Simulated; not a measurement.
# Mn3AgN: which magnetic order is lowest, part 2 of 2

A self-consistent run ends on one state, which hangs on the start. Several orders of Mn3AgN are therefore started and their energies compared.

Plane-wave spin-polarised DFT; first run at PBEsol; each input names its own settings.

So far, largest site moment (μB): step 2 (run 1 (ferro +++)) 2.82; step 3 (ferrimagnetic, start moments [3.5, 3.5, -3.5, 0.0, 0.0] μB …) 2.83.

In doubt: warnings of the run leave room for a lower electronic state (steps 4, 5), so energies may not be the lowest and differences between runs may mislead; couplings from runs with rigid moments are approximate, which bears on exchange couplings and what follows from them.

## (4) Run 3 (antiferro q=(1/2,1/2,1/2) +−+−+−)

Level of this step: PBEsol; plane-wave spin-polarised DFT, collinear, default PAW files, self-consistent single point.

Wavevectors q are in fractions of the reciprocal vectors of the first cell as typed.

This order needs a doubled cell of 10 atoms.

input.yaml reads:

```yaml
crystal:
  lattice:
    - [8.039, 0.0, 0.0]
    - [4.0195, 4.0195, 0.0]
    - [4.0195, 0.0, 4.0195]
  atoms:
    - { symbol: Mn, position: [0.5, 0.5, 0.5], spin: 3.5 }
    - { symbol: Mn, position: [0.0, 0.5, 0.5], spin: -3.5 }
    - { symbol: Mn, position: [0.0, 0.0, 0.5], spin: 3.5 }
    - { symbol: Mn, position: [0.5, 0.0, 0.5], spin: -3.5 }
    - { symbol: Mn, position: [0.0, 0.5, 0.0], spin: 3.5 }
    - { symbol: Mn, position: [0.5, 0.5, 0.0], spin: -3.5 }
    - { symbol: Ag, position: [0.0, 0.0, 0.0] }
    - { symbol: Ag, position: [0.5, 0.0, 0.0] }
    - { symbol: "N", position: [0.75, 0.5, 0.5] }
    - { symbol: "N", position: [0.25, 0.5, 0.5] }
magnetization:
  spin_polarized: true
kpoints:
  mp_grid: { grid: [5, 10, 10] }
hamiltonian:
  xc: pbesol
scf:
  occupations: { method: fermi_dirac, width: 0.15 }
checkpoint:
  write: ground.run
  compress: false
  write_wavefunctions: false
  write_every: 100000
```

Run with:

```console
$ dft run input.yaml --threads 4 --pin off --max-ram 8192MiB --backend cpu --events-out ev --progress --plain --runs-dir out
```

Numbers of over 12 decimals in the logs are rounded to 6 here.

The program printed:

```text
[...]
Crystal: 10 atoms, lattice volume = 129.881 Å³
Basis set: ecut = 420 eV, 2637 PW (Γ)
Bands: 97, of which v1, the nominal top of the filled ones, is band 69 counted from 1 (68 counted from 0)
Symmetry: 12 space group operations
[...]
k-points: 58 of 500
[...]
Starting moments: Σ|m| = 21 μB on 6 of 10 sites
[...]
Free energy (F): -39014.355275 eV
[...]
Internal energy: -39013.515078 eV  (E = F + TS)
E sigma→0 (E₀):  -39013.935177 eV
Entropy (-TS):   -0.840198 eV (-84.020 meV/atom)
Fermi energy:    15.663772 eV
[...]
[key lines of the parts left out:]
SCF converged after 12 iterations
Magnetization: 0.0000 μB (69.0000 up, 69.0000 down)
```

Run time: 20 s. Hardware: 4 threads of Arm Neoverse V2, shared host; peak memory 1.3 GiB; 76 s of CPU time.

Site moment by atom:

```csv
atom,site moment (μB)
Mn1,2.66
Mn2,-2.66
Mn3,2.66
Mn4,-2.66
Mn5,2.66
Mn6,-2.66
Ag7,-0.01
Ag8,0.01
N9,0.00
N10,0.00
```

The run ends antiferromagnetic, with moments up to 2.66 μB, 18.5 meV an atom above the first run in free energy.

## (5) Order 4, typed as antiferro q=(0,0,1/2) +−+−+−

The density is converged from the given moments; the state reached depends on that start.

This order needs a doubled cell of 10 atoms.

This run holds the same structure in another cell (a 8.039 → 4.019 Å, b 5.684 → 4.019 Å, c 5.684 → 8.039 Å, α 60.0 → 90.0°, β 45.0 → 90.0°, γ 45.0 → 90.0°).

input.yaml, the sections that differ from step 4:

```yaml
crystal:
  lattice:
    - [4.0195, 0.0, 0.0]
    - [0.0, 4.0195, 0.0]
    - [0.0, 0.0, 8.039]
  atoms:
    - { symbol: Mn, position: [0.0, 0.5, 0.25], spin: 3.5 }
    - { symbol: Mn, position: [0.0, 0.5, 0.75], spin: -3.5 }
    - { symbol: Mn, position: [0.5, 0.0, 0.25], spin: 3.5 }
    - { symbol: Mn, position: [0.5, 0.0, 0.75], spin: -3.5 }
    - { symbol: Mn, position: [0.5, 0.5, 0.0], spin: 3.5 }
    - { symbol: Mn, position: [0.5, 0.5, 0.5], spin: -3.5 }
    - { symbol: Ag, position: [0.0, 0.0, 0.0] }
    - { symbol: Ag, position: [0.0, 0.0, 0.5] }
    - { symbol: "N", position: [0.5, 0.5, 0.25] }
    - { symbol: "N", position: [0.5, 0.5, 0.75] }
kpoints:
  mp_grid: { grid: [10, 10, 5] }
# magnetization, hamiltonian, scf, checkpoint: as in step 4
```

The program printed:

```text
[...]
Crystal: 10 atoms, lattice volume = 129.881 Å³
Basis set: ecut = 420 eV, 2547 PW (Γ)
Bands: 97, of which v1, the nominal top of the filled ones, is band 69 counted from 1 (68 counted from 0)
Symmetry: 8 space group operations
[...]
k-points: 63 of 500 (time reversal used)
[...]
Starting moments: Σ|m| = 21 μB on 6 of 10 sites
[...]
Per-site moments (μB) at R_I (Å): [(2.865339, 0.829022), (-2.865339, 0.829022), (2.865339, 0.829022), (-2.865339, 0.829022), (2.649682, 0.829022), (-2.649682, 0.829022), (0.012677, 1.172414), (-0.012677, 1.172414), (-0.049824, 0.829022), (0.049824, 0.829022)]
Free energy (F): -39014.650618 eV
[...]
Internal energy: -39014.052331 eV  (E = F + TS)
E sigma→0 (E₀):  -39014.351475 eV
Entropy (-TS):   -0.598287 eV (-59.829 meV/atom)
Fermi energy:    15.731179 eV
[...]
[key lines of the parts left out:]
SCF converged after 14 iterations
Magnetization: 0.0000 μB (69.0000 up, 69.0000 down)
```

It took 38 s on 4 threads; peak memory 1.3 GiB; 2.4 min of CPU time.

The run ends antiferromagnetic, with moments up to 2.87 μB, 11.1 meV an atom below the first run in free energy.

## (6) Ranking

Lowest of the starts tried; no proof of the ground state. Ranking, by row:

```csv
typed order,final state,order kept,energy over the lowest (meV an atom),energy (meV a magnetic atom),largest moment (μB),net moment (μB a cell),atoms
ferri ++-,ferrimagnetic,yes,0,0,2.831,3.117,5
"antiferro q=(0,0,1/2) +-+-+-",antiferromagnetic,yes,11.18,18.63,2.865,0,10
ferro +++,ferromagnetic,yes,22.26,37.1,2.825,9.627,5
"antiferro q=(1/2,1/2,1/2) +-+-+-",antiferromagnetic,yes,40.71,67.85,2.657,0,10
```

## (7) Against a Heisenberg model

Couplings from a run on the lowest state (rigid moments), the nearest shells, then any above a tenth of the largest J:

```csv
pair,distance (Å),mean J (meV),range within the shell (meV)
Mn–Mn,2.84,-4.89,7.4
Mn–Mn,4.02,1.87,2.7
Mn–Mn,4.92,1.43,1.4
Mn–Mn,5.68,-0.188,6.7
Mn–Mn,6.36,0.278,2.9
Mn–Mn,6.96,0.311,0.28
Mn–Mn,7.52,-0.422,0.20
Mn–Mn,8.04,0.676,1.6
```

With E = −Σ J e·e over ordered pairs, summed pair by pair out to 8.53 Å, the orders cost (meV a magnetic atom):

```csv
typed order,self-consistent,from the couplings
ferri ++-,0.0,0.0
"antiferro q=(0,0,1/2) +-+-+-",18.6,6.2
ferro +++,37.1,-17.7
"antiferro q=(1/2,1/2,1/2) +-+-+-",67.9,-15.6
```

## (8) What came out

| Quantity | Value |
| --- | --- |
| lowest state found | ferrimagnetic (typed ferri ++−) |
| largest site moment in that state | 2.83 μB |
| net moment a cell in that state | 3.12 μB |
| next state | antiferromagnetic, 18.6 meV a magnetic atom higher |

What this shows: Of the runs that finished, the ferrimagnetic state from the start «ferri ++−» lies lowest, with moments up to 2.83 μB, 19 meV a magnetic atom below the next, an antiferromagnetic state. A coupling run on the lowest state with moments reads a negative rotation (-342 meV a cell at q = (0.00, 0.00, 0.00) of its cell, a point of a coarse mesh), so another order, collinear or not, may lie lower; for orders in the ranking the self-consistent energies outweigh this reading. The couplings rank the orders otherwise than the self-consistent runs; why was not tested. These are free energies at a smearing of 0.15 eV; extrapolated to zero width the step to the next state is 12.0 meV a magnetic atom.

**Limits.** Only free energies at a smearing of 0.15 eV are compared; with states at the Fermi level the differences shift at zero width. Only 4 distinct collinear end states were compared; further patterns, canted and longer-period orders are not in the ranking. The cell is a database entry; whether it is the phase that this substance takes at low temperature was not checked, so the results belong to this structure alone.

[Logs and program files are shortened in this print: banners, set-up blocks, solver, clock and traceback lines can be left out without a mark of their own.]

[Logs are printed without paths, hosts, clocks, repeated set-up lines and the standing remarks that a program may print on its own settings, such as how far it seeks lower states.]

[Hosts, paths, dates, database ids (printed as entryN), source tags and the programs' standing remarks are cut or masked in the printed files.]

[Where a cell is said to come from a database of computed structures, the database is the Materials Project.]
